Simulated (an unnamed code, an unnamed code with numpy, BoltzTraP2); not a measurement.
# BaO: band edges, effective masses and transport, part 3 of 4

Aim: where do the bands of BaO have their extrema, how heavy are electrons and holes, and what Seebeck coefficient follows?

unnamed code; DFT LDA, scalar-relativistic, plane waves, PAW.

So far, gap on the ground-state mesh (eV): step 2 (a first look on a coarse mesh) 1.87; step 3 (relaxing the structure, k-mesh 9×9×4) 2.01; step 4 (relaxation, k-mesh 9×9×6) 2.01; step 5 (tight relaxation) 2.01. The relaxed cell has a = 4.448, c = 5.460 Å (conventional setting).

## (6) Band mesh and path

A mesh of 18×18×12 points at fixed density shows where the extrema lie and feeds the interpolation.

File input.yaml:

```yaml
crystal:
  lattice:
    - [4.4483395414, 0.0, 0.0]
    - [-2.2241697707, 3.8523750475, 0.0]
    - [0.0, 0.0, 5.4598007582]
  atoms:
    - { symbol: Ba, position: [0.6666666667, 0.3333333333, 0.4375] }
    - { symbol: Ba, position: [0.3333333333, 0.6666666667, 0.9375] }
    - { symbol: O, position: [0.6666666667, 0.3333333333, 0.9375] }
    - { symbol: O, position: [0.3333333333, 0.6666666667, 0.4375] }
kpoints:
  mp_grid: { grid: [9, 9, 6] }
  band_path:
    path:
      - [[0.0, 0.0, 0.0], [0.5, 0.0, 0.0], [0.33333333, 0.33333333, 0.0], [0.0, 0.0, 0.0], [0.0, 0.0, 0.5], [0.5, 0.0, 0.5], [0.33333333, 0.33333333, 0.5], [0.0, 0.0, 0.5]]
      - [[0.5, 0.0, 0.5], [0.5, 0.0, 0.0]]
      - [[0.33333333, 0.33333333, 0.5], [0.33333333, 0.33333333, 0.0]]
    npoints: 8
hamiltonian:
  xc: lda
scf:
  occupations: { method: gaussian, width: 0.01 }
  n_extra_bands: 10
output:
  eigenvalues: true
  boltztrap: { nscf_kmesh: [18, 18, 12] }
checkpoint:
  read: start.run
  write: ck
  compress: false
  write_wavefunctions: false
  write_every: 100000
```

Command:

```bash
> dft run input.yaml --threads 2 --pin off --max-ram 5120MiB --backend cpu --events-out ev --progress --plain --runs-dir out
```

Numbers of over 12 decimals in the logs are rounded to 6 here.

The log of the run:

```text
[...]
Crystal: 4 atoms, lattice volume = 93.563 Å³
Basis set: ecut = 420 eV, 1849 PW (Γ)
Bands: 26, of which v1, the nominal top of the filled ones, is band 16 counted from 1 (15 counted from 0)
Symmetry: 24 space group operations
[...]
k-points: 48 of 486
[...]
Stability of the state it starts from, as read at its close in the unpolarized treatment: not read negative (Ritz values of 1 − χ₀K, real part plus size of imaginary part, from 1.1 to 1.8, by its mixing steps under the symmetry group of the SCF that read it)
[...]
SCF iter   3: F=-12675.018935 eV  HF=-12675.018935 eV  |F-HF|=1.89e-10  |Δ(HF+E_count)|=  3.42e-10  Δρ=5.61e-7  dr2=2.16e-10  ethr=2.85e-12  ⟨swp⟩=1.0  Hψ=2964  notcnv=0
SCF 1 converged in 3 iterations: F = -12675.018935 eV  dr2 = 2.16e-10
[...]
NSCF: frozen V_eff on 75 k-points
[...]
SCF converged after 3 iterations
Free energy (F): -12675.018935 eV
[...]
Internal energy: -12675.018935 eV  (E = F + TS)
E sigma→0 (E₀):  -12675.018935 eV
Fermi energy:    8.205885 eV
[...]
--- Band table (eV; the first three rows and the last of 48) ---
  k-point 0: bands = [... 12 lower, 5.9714, 5.9714, 6.4971, 7.2025, 9.2093, 11.7492, 11.7492, 12.7565, ... 6 higher]
  k-point 1: bands = [... 12 lower, 5.9028, 5.9028, 6.1417, 6.8780, 9.4439, 12.0132, 12.0132, 12.3138, ... 6 higher]
  k-point 2: bands = [... 12 lower, 5.6463, 5.7405, 5.7405, 6.1856, 9.9522, 11.4595, 12.6924, 12.6924, ... 6 higher]
  k-point 47: bands = [... 12 lower, 5.7253, 5.7253, 6.9323, 6.9323, 10.3216, 10.3216, 13.0246, 13.0246, ... 6 higher]
```

The job ended after 13 s (2 threads of Arm Neoverse V2, shared host; peak memory 0.5 GiB).

Electronic bands along the path, in eV, zero at the Fermi level of the run; v1 is the highest filled band, c1 the lowest empty one:

```csv
point,v4,v3,v2,v1,c1,c2,c3,c4
Γ,-2.23,-2.23,-1.71,-1.00,1.00,3.54,3.54,4.55
halfway,-2.21,-1.81,-1.74,-1.18,2.26,2.92,2.93,4.88
M,-1.76,-1.71,-1.41,-1.36,2.18,2.25,2.52,4.78
halfway,-1.67,-1.54,-1.46,-1.17,1.45,1.88,3.74,4.93
K,-1.57,-1.57,-1.36,-1.01,1.13,1.57,5.02,5.03
halfway,-2.11,-1.74,-1.65,-1.23,2.21,2.41,3.68,4.75
Γ,-2.23,-2.23,-1.71,-1.00,1.00,3.54,3.54,4.55
halfway,-2.38,-2.38,-2.35,-1.66,1.47,3.69,4.11,4.11
A,-2.63,-2.63,-2.56,-2.56,2.42,2.42,5.25,5.25
halfway,-2.56,-2.56,-2.16,-2.16,3.10,3.10,5.01,5.01
L,-2.34,-2.34,-1.64,-1.64,2.64,2.64,4.84,4.84
halfway,-2.44,-2.44,-1.44,-1.44,2.37,2.37,4.89,4.89
H,-2.48,-2.48,-1.27,-1.27,2.12,2.12,4.82,4.82
halfway,-2.58,-2.58,-1.99,-1.99,3.04,3.04,4.95,4.95
A,-2.63,-2.63,-2.56,-2.56,2.42,2.42,5.25,5.25
jump to L,-2.34,-2.34,-1.64,-1.64,2.64,2.64,4.84,4.84
halfway,-2.25,-2.12,-1.75,-1.46,2.34,2.53,3.19,5.10
M,-1.76,-1.71,-1.41,-1.36,2.18,2.25,2.52,4.78
jump to H,-2.48,-2.48,-1.27,-1.27,2.12,2.12,4.82,4.82
halfway,-2.27,-2.27,-1.37,-1.10,1.65,1.76,4.51,5.16
K,-1.57,-1.57,-1.36,-1.01,1.13,1.57,5.02,5.03
```

On this path the gap is direct, 2.01 eV, with the valence top at Γ and the conduction bottom at Γ.

## (7) Effective masses

The curvature is taken from levels at small steps around each extremum, in 13 directions and at two step lengths.

input.yaml, the sections that differ from step 6:

```yaml
kpoints:
  mp_grid: { grid: [9, 9, 6] }
output:
  eigenvalues: true
  eigenstates:
    kpoints:
      - [0.0, 0.0, 0.0]
      - [0.005663802, -0.002831901, 0.0]
      - [0.0, 0.004904996, 0.0]
      - [0.0, 0.0, 0.006951634]
      - [0.004004913, 0.0014659, 0.0]
      - [0.004004913, -0.005470812, 0.0]
      - [0.004004913, -0.002002456, 0.004915548]
      - [0.004004913, -0.002002456, -0.004915548]
      [... 204 more points cut here ...]
# crystal, hamiltonian, scf, checkpoint: as in step 6
```

The log of the run:

```text
[...]
Crystal: 4 atoms, lattice volume = 93.563 Å³
Basis set: ecut = 420 eV, 1849 PW (Γ)
Bands: 26, of which v1, the nominal top of the filled ones, is band 16 counted from 1 (15 counted from 0)
Symmetry: 24 space group operations
[...]
k-points: 48 of 486
[...]
SCF iter   3: F=-12675.018935 eV  HF=-12675.018935 eV  |F-HF|=1.89e-10  |Δ(HF+E_count)|=  3.42e-10  Δρ=5.61e-7  dr2=2.16e-10  ethr=2.85e-12  ⟨swp⟩=1.0  Hψ=2964  notcnv=0
SCF 1 converged in 3 iterations: F = -12675.018935 eV  dr2 = 2.16e-10
[...]
SCF converged after 3 iterations
Free energy (F): -12675.018935 eV
[...]
Internal energy: -12675.018935 eV  (E = F + TS)
E sigma→0 (E₀):  -12675.018935 eV
Fermi energy:    8.205885 eV
[...]
--- Band table (eV; the first three rows and the last of 48) ---
  k-point 0: bands = [... 12 lower, 5.9714, 5.9714, 6.4971, 7.2025, 9.2093, 11.7492, 11.7492, 12.7565, ... 6 higher]
  k-point 1: bands = [... 12 lower, 5.9028, 5.9028, 6.1417, 6.8780, 9.4439, 12.0132, 12.0132, 12.3138, ... 6 higher]
  k-point 2: bands = [... 12 lower, 5.6463, 5.7405, 5.7405, 6.1856, 9.9522, 11.4595, 12.6924, 12.6924, ... 6 higher]
  k-point 47: bands = [... 12 lower, 5.7253, 5.7253, 6.9323, 6.9323, 10.3216, 10.3216, 13.0246, 13.0246, ... 6 higher]
```

The job ended after 10 s (2 threads; peak memory 0.47 GiB; 21 s of CPU time).

This step gave:

- gap: 2.007 eV
- least direct gap at the extrema: 2.007 eV

Principal masses from central differences at 0.008 and 0.03 1/Å; none where several bands meet, where no mass tensor could be fitted or where the gap at the point is too small for a parabola. Band extrema:

```csv
band,point,k1,k2,k3,valleys in the zone,degeneracy,E - E_VBM (eV),direct gap there (eV),m1 (m_e),m2 (m_e),m3 (m_e),DOS mass of one valley (m_e),conductivity mass (m_e),non-parabolicity (1/eV)
conduction,Γ,0,0,0,1,1,2.007,2.007,0.352,0.352,0.511,0.398,0.393,-
conduction,K,0.3333,0.3333,0,2,1,2.134,2.142,0.511,0.674,0.674,0.615,0.609,-
valence,Γ,0,0,0,1,1,0,2.007,0.399,3.12,3.12,1.57,0.953,-
valence,K,0.3333,0.3333,0,2,1,-0.0078,2.142,1.14,1.15,3.33,1.63,1.46,-
```

Cartesian directions of the cell. Directional masses, by row:

```
      band  point  branch from the edge  offset from the edge (eV)  m along 100 (m_e)  m along 010 (m_e)  m along 001 (m_e)  m along 110 (m_e)  m along 101 (m_e)  m along 011 (m_e)  m along 111 (m_e)
conduction      Γ                     1                          0              0.352              0.352              0.511              0.352              0.417              0.417              0.393
conduction      K                     1                          0              0.674              0.674              0.511              0.674              0.581              0.581              0.609
   valence      Γ                     1                          0               3.03               3.05              0.395               3.04              0.714              0.712              0.957
   valence      K                     1                          0               1.13               1.15               3.31               1.15               1.71                1.7               1.46
```

The band alignment (eV, zero at the valence-band maximum):

```
              energy (eV)
conduction Γ         2.01
conduction K         2.13
   valence Γ         0.00
   valence K        -0.01
```

The refined gap is 2.007 eV, within a few meV of the value on the ground-state mesh. Spin–orbit coupling is left out, and with these heavy atoms it can move the edges and change the masses.

## (8) Transport from the interpolated bands

The bands are interpolated by star functions and summed on a fine mesh. With rigid bands and one relaxation time τ, the Seebeck coefficient is free of τ and the conductivities scale with it.

This step: DFT LDA, scalar-relativistic, plane waves, PAW (unnamed code with numpy post-processing).

This step gave:

| Quantity | Value |
| --- | --- |
| hole density-of-states mass at 300 K | 2.98 m_e, all valleys |
| electron density-of-states mass at 300 K | 0.41 m_e, all valleys; rough where light |
| gap used | 2.007 eV |

Rigid bands, constant relaxation time; rows that the mesh does not resolve are left out; y agrees with x. Transport, by row, the first 40 of 48 rows:

```csv
T (K),"doping (cm^-3, + holes)",mu - E_VBM (eV),S x (uV/K),S z (uV/K),sigma/tau x (1/(Ω m s)),sigma/tau z (1/(Ω m s)),kappa_e/tau x (W/(m K s)),kappa_e/tau z (W/(m K s)),S² sigma/tau x (W/(m K² s)),S² sigma/tau z (W/(m K² s)),"R_H, B along z (cm³/C)",Lorenz number (1e-8 V²/K²),conductivity mass (m_e),minority/majority carriers,mean S with tau ~ 1/DOS (uV/K)
300,-1.00e21,2.408,-33.7,-34.2,5.03e19,4.66e19,3.62e14,3.33e14,5.73e10,5.46e10,-0.00671,2.39,0.574,4.70e-42,-19.3
300,-3.00e20,2.237,-65.6,-71.5,1.70e19,1.48e19,1.19e14,1.02e14,7.32e10,7.54e10,-0.0225,2.32,0.52,1.10e-38,-33.9
300,-1.00e20,2.151,-98.6,-112.8,6.50e18,5.02e18,4.83e13,3.80e13,6.33e10,6.38e10,-0.066,2.49,0.469,9.50e-37,-13.6
300,-3.00e19,2.079,-136.8,-147,2.19e18,1.53e18,1.64e13,1.26e13,4.10e10,3.31e10,-0.212,2.56,0.429,5.10e-35,-64
300,-1.00e19,2.03,-202.5,-209.5,7.56e17,5.16e17,5.21e12,3.88e12,3.10e10,2.26e10,-0.63,2.35,0.417,1.00e-33,-140.3
300,-3.00e18,1.99,-295,-301.5,2.30e17,1.55e17,1.51e12,1.11e12,2.00e10,1.41e10,-2.1,2.24,0.413,1.60e-32,-233.9
300,-1.00e18,1.959,-386.3,-392.7,7.68e16,5.17e16,4.97e11,3.63e11,1.15e10,7.98e9,-6.29,2.2,0.412,1.60e-31,-325.1
300,-1.00e17,1.899,-583.2,-589.6,7.69e15,5.18e15,4.94e10,3.60e10,2.62e9,1.80e9,-62.9,2.19,0.411,1.60e-29,-521.9
300,1.00e17,0.1852,851.4,838.5,1.81e15,3.26e15,1.01e10,1.86e10,1.31e9,2.29e9,73.2,1.88,1.23,1.70e-29,789.6
300,1.00e18,0.1256,653,640.1,1.81e16,3.26e16,1.01e11,1.86e11,7.72e9,1.34e10,7.32,1.88,1.23,1.60e-31,591.3
300,3.00e18,0.0971,558.4,545.6,5.43e16,9.77e16,3.03e11,5.57e11,1.69e10,2.91e10,2.44,1.88,1.23,1.80e-32,496.9
300,1.00e19,0.0656,454.9,442.5,1.81e17,3.25e17,1.01e12,1.86e12,3.75e10,6.36e10,0.731,1.88,1.23,1.60e-33,394
300,3.00e19,0.036,361.1,349.5,5.44e17,9.69e17,3.05e12,5.57e12,7.09e10,1.18e11,0.244,1.89,1.23,1.70e-34,301.7
300,1.00e20,9.00e-4,260.4,251.2,1.82e18,3.17e18,1.04e13,1.86e13,1.23e11,2.00e11,0.0728,1.93,1.24,1.30e-35,205.4
300,3.00e20,-0.0385,174.5,169.4,5.44e18,9.21e18,3.25e13,5.62e13,1.66e11,2.64e11,0.0241,2.01,1.26,9.60e-37,127.4
300,1.00e21,-0.1039,98.4,97,1.76e19,2.91e19,1.15e14,1.92e14,1.71e11,2.74e11,0.00713,2.19,1.31,2.30e-38,62.8
600,-1.00e21,2.4,-67.4,-67.4,5.00e19,4.60e19,7.05e14,6.26e14,2.27e11,2.09e11,-0.0067,2.32,0.579,2.90e-21,-35.3
600,-3.00e20,2.22,-119.4,-127.1,1.66e19,1.46e19,2.22e14,1.90e14,2.37e11,2.35e11,-0.0226,2.21,0.53,3.20e-19,-57.6
600,-1.00e20,2.118,-176.4,-191.1,6.09e18,4.95e18,8.47e13,6.92e13,1.89e11,1.81e11,-0.0671,2.32,0.494,6.90e-18,-75.7
600,-3.00e19,2.031,-250.8,-268.3,1.95e18,1.50e18,2.83e13,2.28e13,1.23e11,1.08e11,-0.22,2.45,0.469,1.20e-16,-144.1
600,-1.00e19,1.965,-333,-350.9,6.68e17,5.03e17,9.73e12,7.86e12,7.40e10,6.19e10,-0.657,2.48,0.46,1.30e-15,-228
600,-3.00e18,1.899,-431.9,-449.8,2.02e17,1.51e17,2.95e12,2.38e12,3.77e10,3.06e10,-2.19,2.48,0.456,1.60e-14,-327.8
600,-1.00e18,1.841,-525.1,-543,6.76e16,5.04e16,9.86e11,7.96e11,1.86e10,1.49e10,-6.55,2.49,0.455,1.40e-13,-421.3
600,-1.00e17,1.722,-722.8,-740.7,6.77e15,5.04e15,9.87e10,7.97e10,3.54e9,2.77e9,-65.5,2.49,0.455,1.40e-11,-619.2
600,1.00e17,0.4316,943.4,941.5,1.74e15,2.96e15,1.90e10,3.47e10,1.55e9,2.62e9,71.8,1.88,1.31,1.50e-11,884.2
600,1.00e18,0.3125,745,743.1,1.74e16,2.96e16,1.90e11,3.47e11,9.68e9,1.63e10,7.18,1.88,1.31,1.50e-13,685.8
600,3.00e18,0.2556,650.4,648.5,5.23e16,8.88e16,5.70e11,1.04e12,2.21e10,3.73e10,2.39,1.88,1.31,1.60e-14,591.2
600,1.00e19,0.1931,546.7,544.9,1.74e17,2.96e17,1.90e12,3.47e12,5.21e10,8.78e10,0.718,1.88,1.31,1.40e-15,487.7
600,3.00e19,0.1356,452.4,450.8,5.23e17,8.86e17,5.70e12,1.04e13,1.07e11,1.80e11,0.239,1.88,1.31,1.60e-16,393.7
600,1.00e20,0.0707,349.9,348.8,1.74e18,2.94e18,1.91e13,3.47e13,2.13e11,3.58e11,0.0717,1.89,1.32,1.40e-17,292.1
600,3.00e20,0.0067,258.8,259,5.19e18,8.71e18,5.77e13,1.05e14,3.47e11,5.84e11,0.0238,1.92,1.33,1.30e-18,203.3
600,1.00e21,-0.0795,166.5,169.7,1.69e19,2.82e19,1.95e14,3.54e14,4.68e11,8.11e11,0.00708,2,1.37,7.40e-20,115.9
900,-1.00e21,2.385,-100.6,-98,4.95e19,4.50e19,1.04e15,8.77e14,5.01e11,4.32e11,-0.00669,2.28,0.587,3.80e-14,-49.2
900,-3.00e20,2.192,-164.3,-170.2,1.62e19,1.42e19,3.21e14,2.67e14,4.37e11,4.13e11,-0.0226,2.17,0.544,1.50e-12,-86.6
900,-1.00e20,2.07,-235.7,-247.1,5.73e18,4.84e18,1.15e14,9.37e13,3.18e11,2.95e11,-0.0676,2.21,0.519,2.20e-11,-132.1
900,-3.00e19,1.96,-325.5,-339.6,1.78e18,1.46e18,3.65e13,2.95e13,1.89e11,1.69e11,-0.225,2.27,0.504,3.00e-10,-213.1
900,-1.00e19,1.87,-415,-430,6.02e17,4.89e17,1.24e13,1.00e13,1.04e11,9.05e10,-0.672,2.29,0.499,2.90e-9,-300.8
900,-3.00e18,1.775,-516.7,-532.1,1.81e17,1.47e17,3.76e12,3.03e12,4.84e10,4.16e10,-2.24,2.3,0.497,3.30e-8,-402
900,-1.00e18,1.689,-610.8,-626.3,6.06e16,4.90e16,1.26e12,1.01e12,2.26e10,1.92e10,-6.72,2.3,0.497,3.00e-7,-495.9
900,-1.00e17,1.51,-808.9,-824.4,6.06e15,4.90e15,1.26e11,1.02e11,3.97e9,3.33e9,-67.2,2.31,0.497,3.00e-5,-694
```

Mean of the diagonal. The Seebeck coefficient by p-type doping:

| p-type doping (cm^-3) | 300 K (μV/K) | 600 K (μV/K) | 900 K (μV/K) |
| --- | --- | --- | --- |
| 1.0e17 | 847 | 943 | 1000 |
| 1.0e18 | 649 | 744 | 802 |
| 3.0e18 | 554 | 650 | 707 |
| 1.0e19 | 451 | 546 | 603 |
| 3.0e19 | 357 | 452 | 509 |
| 1.0e20 | 257 | 350 | 406 |
| 3.0e20 | 173 | 259 | 314 |
| 1.0e21 | 97.9 | 168 | 217 |

The density of states has structure finer than the step of the table below, so its rows give means over 0.2 eV, whole bins alone (the curve runs from -1.5 to 3.5 eV). Peaks (eV: height): -1.46: 14.0, -0.74: 9.26, 3.44: 4.40.

Table of density of states by energy, zero at the valence-band maximum; means over each step:

energy (eV), density of states (states/eV/cell) and a bar:
```
     -1.4       12.2 ##############################
     -1.2        7.8 ###################
     -1.0        4.7 ###########
     -0.8        6.7 #################
     -0.6        5.6 ##############
     -0.4        5.1 ############
     -0.2        2.2 #####
      0.0        0.4 #
      0.2        0.0 
      0.4        0.0 
      0.6        0.0 
      0.8        0.0 
      1.0        0.0 
      1.2        0.0 
      1.4        0.0 
      1.6        0.0 
      1.8        0.0 
      2.0        0.0 
      2.2        0.2 #
      2.4        0.5 #
      2.6        0.8 ##
      2.8        1.3 ###
      3.0        1.9 #####
      3.2        2.9 #######
      3.4        3.6 #########
```

Settings: bands on 18×18×12 points, 1663 star functions (5 a point), sums on 105×105×72; no shift of the gap.

The thermal density-of-states mass of electrons, 0.41 mₑ, agrees with 0.40 mₑ from the curvature and the valley count.

(Part 3 of 4 ends here.)

[Launcher and loader lines and one remark on files are left out of these logs.]

[Logs are printed without paths, hosts, clocks, repeated set-up lines and the standing remarks that a program may print on its own settings, such as how far it seeks lower states.]

[Hosts, paths, dates, database ids (printed as entryN), source tags and the programs' standing remarks are cut or masked in the printed files.]
